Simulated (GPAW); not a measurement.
# Monolayer Sc2CCl2: surface electronic structure

Wanted: the bands by layer, the work function or ionisation potential, and valence spectra of monolayer Sc2CCl2.

Method: DFT, PBEsol, PAW datasets of GPAW, plane waves, scalar-relativistic, in GPAW 26.7.0.

Report form: the programs' logs are mostly left out.

**1. Set-up**

The structure is trigonal, space group P-3m1 (No. 164). The conventional cell has a = 3.444 Å, b = 3.444 Å, c = 10.071 Å, α = 90.00°, β = 90.00°, γ = 120.00°. Sc has 3 C at 2.34 Å and 3 Cl at 2.59 Å nearest. Cl has 3 Sc at 2.59 Å nearest. C has 6 Sc at 2.34 Å nearest. Farther neighbours and most contacts between anions are not listed.

Structure file:

```
Sc Cl C
1.0
     3.44393    0.00000    0.00000
    -1.72196    2.98253    0.00000
     0.00000    0.00000   10.07122
Sc Cl C
2 2 1
Direct
  0.33333 0.66667 0.37786
  0.66667 0.33333 0.62214
  0.33333 0.66667 0.78750
  0.66667 0.33333 0.21250
  0.00000 0.00000 0.50000
```

**2. The crystal that the slab is cut from**

The crystal itself, as given and without relaxation, is the reference for what the surface changes.

run.py reads:

```python
import json
import numpy as np
from ase import Atoms
from ase.parallel import paropen
from gpaw import GPAW, PW, FermiDirac, Mixer, MixerDif, setup_paths

setup_paths.insert(0, '.')
atoms = Atoms(['Sc', 'Sc', 'Cl', 'Cl', 'C'],
              cell=[[3.443929, 0.0, 0.0], [-1.721965, 2.98253, 0.0], [0.0, 0.0, 10.071216]],
              scaled_positions=[[0.333333, 0.666667, 0.377858], [0.666667, 0.333333, 0.622142], [0.333333, 0.666667, 0.787504], [0.666667, 0.333333, 0.212496], [0.0, 0.0, 0.5]],
              pbc=(True, True, True))
params = dict(mode=PW(500),
              xc='PBEsol',
              kpts={'size': (12, 12, 4), 'gamma': True},
              occupations=FermiDirac(0.02),
              nbands=-4,
              maxiter=200,
              txt='gs.txt')
atoms.calc = calc = GPAW(**params)
atoms.get_potential_energy()
ef = calc.get_fermi_level()
nk, ns = len(calc.get_ibz_k_points()), calc.get_number_of_spins()
out = dict(free=atoms.get_potential_energy(force_consistent=True), ef=ef, nel=calc.get_number_of_electrons(), cell=atoms.cell[:], frac=atoms.get_scaled_positions(wrap=False),
           eig=[[calc.get_eigenvalues(k, s) for k in range(nk)] for s in range(ns)], forces=atoms.get_forces(apply_constraint=False))
with paropen('out.json', 'w') as f:
    json.dump(out, f, default=lambda a: a.tolist())
```

Launch:

```bash
gpaw-setup -f PBEsol Sc > setup.log
gpaw-setup -f PBEsol Cl > setup.log
gpaw-setup -f PBEsol C > setup.log
OMP_NUM_THREADS=1 mpirun -n 4 gpaw python run.py > run.log
```

Elapsed: 96 s, on 4 MPI ranks of Arm Neoverse V2, shared host.

Numbers from this step:

```yaml
free_energy: -31.59 eV
fermi_energy: 3.894 eV
gap_on_the_k_mesh: 0.8183 eV
```

At this level the gap is 0.82 eV on the k-mesh of the self-consistent run, which can miss the band edges.

**3. Relaxing the atoms**

System of this step: Sc2CCl2. The cell holds 5 atoms: 2 Cl, 2 Sc and 1 C. Cell: a = 3.444 Å, b = 3.444 Å, c = 20.791 Å, α = 90.0°, β = 90.0°, γ = 120.0°. It derives from Sc2CCl2. How the cell was made: sheets cut from a layered crystal; 1 sheet. Regions: L1, 1 atom (1 Cl); L2, 1 atom (1 Sc); L3, 1 atom (1 C); in, 1 atom (1 Sc); rest, 1 atom (1 Cl). Vacuum lies along c.

Levels and vacuum steps follow bond lengths, so the atoms are relaxed first.

run.py reads:

```python
import json
import numpy as np
from ase import Atoms
from ase.parallel import paropen
from gpaw import GPAW, PW, FermiDirac, Mixer, MixerDif, setup_paths
from ase.constraints import FixAtoms
from ase.optimize import BFGS
from ase.filters import FrechetCellFilter

setup_paths.insert(0, '.')
atoms = Atoms(['Cl', 'Sc', 'C', 'Sc', 'Cl'],
              cell=[[3.443929, 0.0, 0.0], [-1.721965, 2.98253, 0.0], [0.0, 0.0, 20.791039]],
              scaled_positions=[[0.333333, 0.666667, 0.639268], [0.666667, 0.333333, 0.559166], [0.0, 0.0, 0.5], [0.333333, 0.666667, 0.440834], [0.666667, 0.333333, 0.360732]],
              pbc=(True, True, True))
params = dict(mode=PW(500),
              xc='PBEsol',
              kpts={'size': (6, 6, 1), 'gamma': True},
              occupations=FermiDirac(0.02),
              nbands=-8,
              maxiter=200,
              txt='gs.txt',
              mixer=Mixer(0.05, 8, 80))
atoms.calc = calc = GPAW(**params)
opt = BFGS(FrechetCellFilter(atoms, mask=[1, 1, 0, 0, 0, 1]), trajectory='relax.traj', logfile='relax.log')
done = opt.run(fmax=0.03, steps=45)
atoms.get_potential_energy()
ef = calc.get_fermi_level()
nk, ns = len(calc.get_ibz_k_points()), calc.get_number_of_spins()
out = dict(free=atoms.get_potential_energy(force_consistent=True), ef=ef, nel=calc.get_number_of_electrons(), cell=atoms.cell[:], frac=atoms.get_scaled_positions(wrap=False),
           eig=[[calc.get_eigenvalues(k, s) for k in range(nk)] for s in range(ns)], forces=atoms.get_forces(apply_constraint=False), done=bool(done))
out['v'] = calc.get_electrostatic_potential().mean(axis=(0, 1))
with paropen('out.json', 'w') as f:
    json.dump(out, f, default=lambda a: a.tolist())
```

Launch:

```bash
gpaw-setup -f PBEsol Cl > setup.log
gpaw-setup -f PBEsol Sc > setup.log
gpaw-setup -f PBEsol C > setup.log
OMP_NUM_THREADS=1 mpirun -n 4 gpaw python run.py > run.log
```

Elapsed: 2.7 min, on 4 MPI ranks; 11 min of CPU time.

Relaxation path:

| step | energy less that of the first step (eV) | largest force (eV/Å) | volume (Å³) |
| --- | --- | --- | --- |
| 1 | 0.0000 | 0.2090 | 213.56 |
| 2 | -0.0047 | 0.1884 | 213.09 |
| 3 | -0.0237 | 0.1037 | 208.33 |
| 4 | -0.0248 | 0.0510 | 208.82 |
| 5 | -0.0249 | 0.0447 | 208.79 |
| 6 | -0.0249 | 0.0595 | 208.64 |
| 7 | -0.0249 | 0.0465 | 208.51 |
| 8 | -0.0248 | 0.0224 | 208.27 |

| cell as run | before | after | change |
| --- | --- | --- | --- |
| a (Å) | 3.444 | 3.401 | -1.2 % |
| b (Å) | 3.444 | 3.401 | -1.2 % |

The atoms that moved most (Å, along periodic axes as changes of fractional coordinates times the final cell, across vacuum about the mean position):

| atom | dx | dy | dz | length |
| --- | --- | --- | --- | --- |
| Cl1 | 0.000 | 0.000 | -0.024 | 0.024 |
| Cl5 | 0.000 | 0.000 | 0.024 | 0.024 |
| Sc2 | 0.000 | 0.000 | -0.010 | 0.010 |
| Sc4 | 0.000 | 0.000 | 0.010 | 0.010 |

The relaxed structure:

```cif
data_structure
_symmetry_space_group_name_H-M 'P 1'
_symmetry_Int_Tables_number 1
_cell_length_a 3.4010
_cell_length_b 3.4010
_cell_length_c 20.7910
_cell_angle_alpha 90.000
_cell_angle_beta 90.000
_cell_angle_gamma 120.000
_cell_volume 208.27
loop_
_atom_site_label
_atom_site_type_symbol
_atom_site_fract_x
_atom_site_fract_y
_atom_site_fract_z
_atom_site_occupancy
Cl1 Cl 0.33333 0.66667 0.63810 1
Sc2 Sc 0.66667 0.33333 0.55869 1
C3 C 0.00000 0.00000 0.50000 1
Sc4 Sc 0.33333 0.66667 0.44131 1
Cl5 Cl 0.66667 0.33333 0.36190 1
```

A gap read on the k-mesh alone can miss the band edges.

This step gave:

```
free energy                                                         : -31.61 eV
Fermi energy                                                        : -0.8471 eV
gap on the k-mesh                                                   : 0.7786 eV
ionisation potential, upper face                                    : 5.890 eV
upper vacuum level less the lowest empty level (Kohn–Sham affinity) : 5.112 eV
ionisation potential, lower face                                    : 5.890 eV
```

The relaxation ends with a reported largest force of 0.022 eV/Å.

**4. Bands by layer**

The main run: bands along the zone's path, the DOS and the planar potential.

run.py reads:

```python
import json
import numpy as np
from ase import Atoms
from ase.parallel import paropen
from gpaw import GPAW, PW, FermiDirac, Mixer, MixerDif, setup_paths

setup_paths.insert(0, '.')
atoms = Atoms(['Cl', 'Sc', 'C', 'Sc', 'Cl'],
              cell=[[3.400998, 1e-06, 0.0], [-1.700498, 2.94535, 0.0], [0.0, 0.0, 20.791039]],
              scaled_positions=[[0.333333, 0.666667, 0.638103], [0.666667, 0.333333, 0.558693], [0.0, -0.0, 0.5], [0.333333, 0.666667, 0.441307], [0.666667, 0.333333, 0.361897]],
              pbc=(True, True, True))
params = dict(mode=PW(500),
              xc='PBEsol',
              kpts={'size': (12, 12, 1), 'gamma': True},
              occupations=FermiDirac(0.02),
              nbands=-8,
              maxiter=200,
              txt='gs.txt',
              mixer=Mixer(0.05, 8, 80))
atoms.calc = calc = GPAW(**params)
atoms.get_potential_energy()
ef = calc.get_fermi_level()
nk, ns = len(calc.get_ibz_k_points()), calc.get_number_of_spins()
out = dict(free=atoms.get_potential_energy(force_consistent=True), ef=ef, nel=calc.get_number_of_electrons(), cell=atoms.cell[:], frac=atoms.get_scaled_positions(wrap=False),
           eig=[[calc.get_eigenvalues(k, s) for k in range(nk)] for s in range(ns)], forces=atoms.get_forces(apply_constraint=False))
out['v'] = calc.get_electrostatic_potential().mean(axis=(0, 1))
out['site_potential'] = calc.get_atomic_electrostatic_potentials()
dos = calc.dos(shift_fermi_level=False)
e = ef + np.arange(-30, 12, 0.05)
out['e'], out['dos'] = e - ef, dos.raw_dos(e, width=0.12)
kpts = [[0.333333, 0.333333, 0.0], [0.316667, 0.316667, 0.0], [0.3, 0.3, 0.0], [0.283333, 0.283333, 0.0], ..., [0.35, 0.3, 0.0]]  # list cut here
bands = calc.fixed_density(kpts=kpts, symmetry='off', txt='bands.txt', convergence={'bands': -2})
out['band_e'] = [[bands.get_eigenvalues(k, s) for k in range(len(kpts))] for s in range(ns)]
bands.write('bands.gpw', mode='all')
with paropen('out.json', 'w') as f:
    json.dump(out, f, default=lambda a: a.tolist())
```

Elapsed: 3.8 min, on 4 MPI ranks.

This step gave:

```yaml
free_energy: -31.62 eV
fermi_energy: -0.8456 eV
gap_on_the_k_mesh: 0.7847 eV
ionisation_potential_upper_face: 5.895 eV
upper_vacuum_level_less_the_lowest_empty_level_kohn_sham_affinity: 5.110 eV
ionisation_potential_lower_face: 5.895 eV
```

A(k,E), total over k along the path and E. Zero: valence-band maximum.

Ten even steps from '_' (0.0 eV⁻¹) to '@' (6.0 eV⁻¹), each cell a mean:
```
..::::::----++**####################****##**------++**++::..
==..__________..--..__________..::==++--..____________::==++
--====::________..::--------==++==..____________________..--
____..--====----======++++++--::______________________....__
____________....______________..::::________________....____
____________________________________::::..________::________
________________________________________..::::::::__________
______________________::::::..______________________________
..__________..::::====--::--====--::::::::::----::..______..
..::::====++====++==::::::::::--++==--::--::::::--====::::..
==----::::::::..__________________..::::..____________::--==
..::::..________________________________..::::::::::::::::..
______________::==++##@@@@@@%%++==--::..____________________
________..==++====++--......--++==::--==++++++++++--________
++++++##**::::==--..____..______--==::....::------**%%##++++
==++++--==##@@**--::::::::::::::--++%%**==--::::::::::==++==
##++++++++--....::::::::..::::::::....====..________..::++##
____..__________________________________..========++==--..__
____________________________________________________________
____________________________________________________________
____________________________________________________________
____________________________________________________________
```
Columns: k along the path (Å⁻¹) from 0 to 2.91; rows upwards: E (eV) from -7.31 to 4.12.

A(k,E), top over k along the path and E. Zero: valence-band maximum.

Ten even steps from '0' (0.01 eV⁻¹) to '9' (2.82 eV⁻¹), each cell a mean:
```
011122344555455444444322233310
200000011100000012320000000122
222100000122222221000000000011
000122222222222100000000000000
000000000000000011000000000000
000000000000000000110000010000
000000000000000000000111100000
000000000000000000000000000000
000000000011011100000000000000
000011111111111111111000010000
000000000000000000000000000000
000000000000000000000000000000
000000024579998543210000000000
000014544531113542345555530000
555762143100100034211233369755
466347963222222235864322222464
865553112221112221144100001358
001000000000000000001454454310
000000000000000000000000000000
000000000000000000000000000000
000000000000000000000000000000
000000000000000000000000000000
```
Columns: k along the path (Å⁻¹) from 0 to 2.91; rows upwards: E (eV) from -7.31 to 4.12.

A(k,E), middle over k along the path and E. Zero: valence-band maximum.

Ten even steps from '_' (0.00 eV⁻¹) to '@' (2.45 eV⁻¹), each cell a mean:
```
..----::::--++****############******++**##**------++****--..
**::__________..--::__________..::==++--..____________::==##
--++++::..______..::==----====++++::____________________::--
____..==++++====++++********==--______________________::..__
__________..::::..____________..--::________________::..____
__________________________________..::::..______..::..______
________________________________________..------::__________
____________________..--++--::..____________________________
......____..::==++##%%**++**%%##++++++**********++::........
----++%%@@@@%%%%%%**==--------**%%##++==++======++@@@@++----
%%####++++++++::__________________::++++--..________..++##%%
--====--..______________________________::==========++++++--
______________________........______________________________
____________________________________________________________
____________________________________________________________
__________......__________________........__________________
____________________________________________________________
____________________________________________________________
____________________________________________________________
____________________________________________________________
____________________________________________________________
____________________________________________________________
```
Columns: k along the path (Å⁻¹) from 0 to 2.91; rows upwards: E (eV) from -7.31 to 4.12.

Peaks of A(k,E) at the labelled points: for each region the eleven nearest the zero at most, each over 6 % of that point's highest, and the highest may be left out; weight and spread sum the levels within three half widths or 0.3 eV, so near peaks share levels. Peaks of the spectral function, the first 40 of 66 rows:

| point | weight on | E (eV) | A (1/eV) | weight near the peak | rms spread of levels (eV) |
| --- | --- | --- | --- | --- | --- |
| K | total | -4.45 | 8.909 | 4 | 0.113 |
| K | total | -4.23 | 8.956 | 4 | 0.113 |
| K | total | -3.53 | 8.124 | 2 | 0 |
| K | total | -1.55 | 7.919 | 2 | 0 |
| K | total | -0.59 | 4.053 | 1 | 0 |
| K | total | 3.01 | 4.441 | 1 | 0 |
| K | total | 3.33 | 8.144 | 2 | 0 |
| K | top | -4.45 | 4.378 | 1.952 | 0.113 |
| K | top | -4.23 | 4.33 | 1.952 | 0.113 |
| K | top | -3.53 | 3.894 | 0.96 | 0 |
| K | top | -1.55 | 0.463 | 0.113 | 0 |
| K | top | -0.59 | 0.524 | 0.129 | 0 |
| K | top | 3.01 | 1.388 | 0.323 | 0 |
| K | top | 3.33 | 1.792 | 0.433 | 0 |
| K | middle | -1.55 | 6.992 | 1.773 | 0 |
| K | middle | -0.59 | 3.006 | 0.743 | 0 |
| K | middle | 3.01 | 1.664 | 0.353 | 0 |
| K | middle | 3.33 | 4.559 | 1.135 | 0 |
| Γ | total | -4.69 | 4.032 | 1 | 0 |
| Γ | total | -3.75 | 4.07 | 1 | 0 |
| Γ | total | -2.49 | 9.125 | 4 | 0.097 |
| Γ | total | -2.29 | 9.113 | 4 | 0.097 |
| Γ | total | -0.95 | 4.099 | 1 | 0 |
| Γ | total | -0.01 | 7.937 | 2 | 0 |
| Γ | total | 2.49 | 8.313 | 3 | 0.127 |
| Γ | total | 2.75 | 4.701 | 3 | 0.127 |
| Γ | total | 3.97 | 11.08 | 3 | 0.023 |
| Γ | top | -4.69 | 1.678 | 0.416 | 0 |
| Γ | top | -3.75 | 1.876 | 0.462 | 0 |
| Γ | top | -2.49 | 4.142 | 1.883 | 0.097 |
| Γ | top | -2.29 | 4.428 | 1.883 | 0.097 |
| Γ | top | -0.95 | 0.97 | 0.235 | 0 |
| Γ | top | -0.01 | 1.124 | 0.28 | 0 |
| Γ | top | 2.49 | 1.988 | 0.765 | 0.13 |
| Γ | top | 2.75 | 1.335 | 0.765 | 0.13 |
| Γ | top | 3.97 | 3.352 | 0.91 | 0.024 |
| Γ | middle | -4.69 | 0.676 | 0.168 | 0 |
| Γ | middle | -2.49 | 0.841 | 0.234 | 0.066 |
| Γ | middle | -0.95 | 2.158 | 0.53 | 0 |
| Γ | middle | -0.01 | 5.69 | 1.44 | 0 |

From the valence-band maximum. Planar mean, electrostatic potential against z:

z (Å), planar mean, electrostatic potential (eV) and a bar from the least value:
```
      0.0        5.9 ##############################
      0.5        5.9 ##############################
      1.0        5.9 ##############################
      1.5        5.9 ##############################
      2.0        5.9 ##############################
      2.5        5.9 ##############################
      3.0        5.9 ##############################
      3.5        5.9 ##############################
      4.0        5.9 ##############################
      4.5        5.9 ##############################
      5.0        5.9 ##############################
      5.5        5.9 ##############################
      6.0        5.7 ##############################
      6.5        4.5 ############################
      7.0       -1.5 ####################
      7.5      -15.3 
      8.0       -5.2 ##############
      8.5       -3.7 ################
      9.0      -11.4 ######
      9.5       -8.8 #########
     10.0       -4.0 ################
     10.5       -7.3 ###########
     11.0       -4.5 ###############
     11.5      -11.9 #####
     12.0       -8.1 ##########
     12.5       -2.5 ##################
     13.0      -10.5 #######
     13.5      -10.4 #######
     14.0        2.2 #########################
     14.5        5.2 #############################
     15.0        5.8 ##############################
     15.5        5.9 ##############################
     16.0        5.9 ##############################
     16.5        5.9 ##############################
     17.0        5.9 ##############################
     17.5        5.9 ##############################
     18.0        5.9 ##############################
     18.5        5.9 ##############################
     19.0        5.9 ##############################
     19.5        5.9 ##############################
     20.0        5.9 ##############################
     20.5        5.9 ##############################
```

[end of part 1 of 2]

[Logs are printed without paths, hosts, clocks, repeated set-up lines and the standing remarks that a program may print on its own settings, such as how far it seeks lower states.]

[Hosts, paths, dates, database ids (printed as entryN), source tags and the programs' standing remarks are cut or masked in the printed files.]

[Maps of the electrostatic potential energy from the unnamed code leave out the sawtooth potential of an applied field or a dipole correction, so their vacuum need not be flat; work functions include it.]
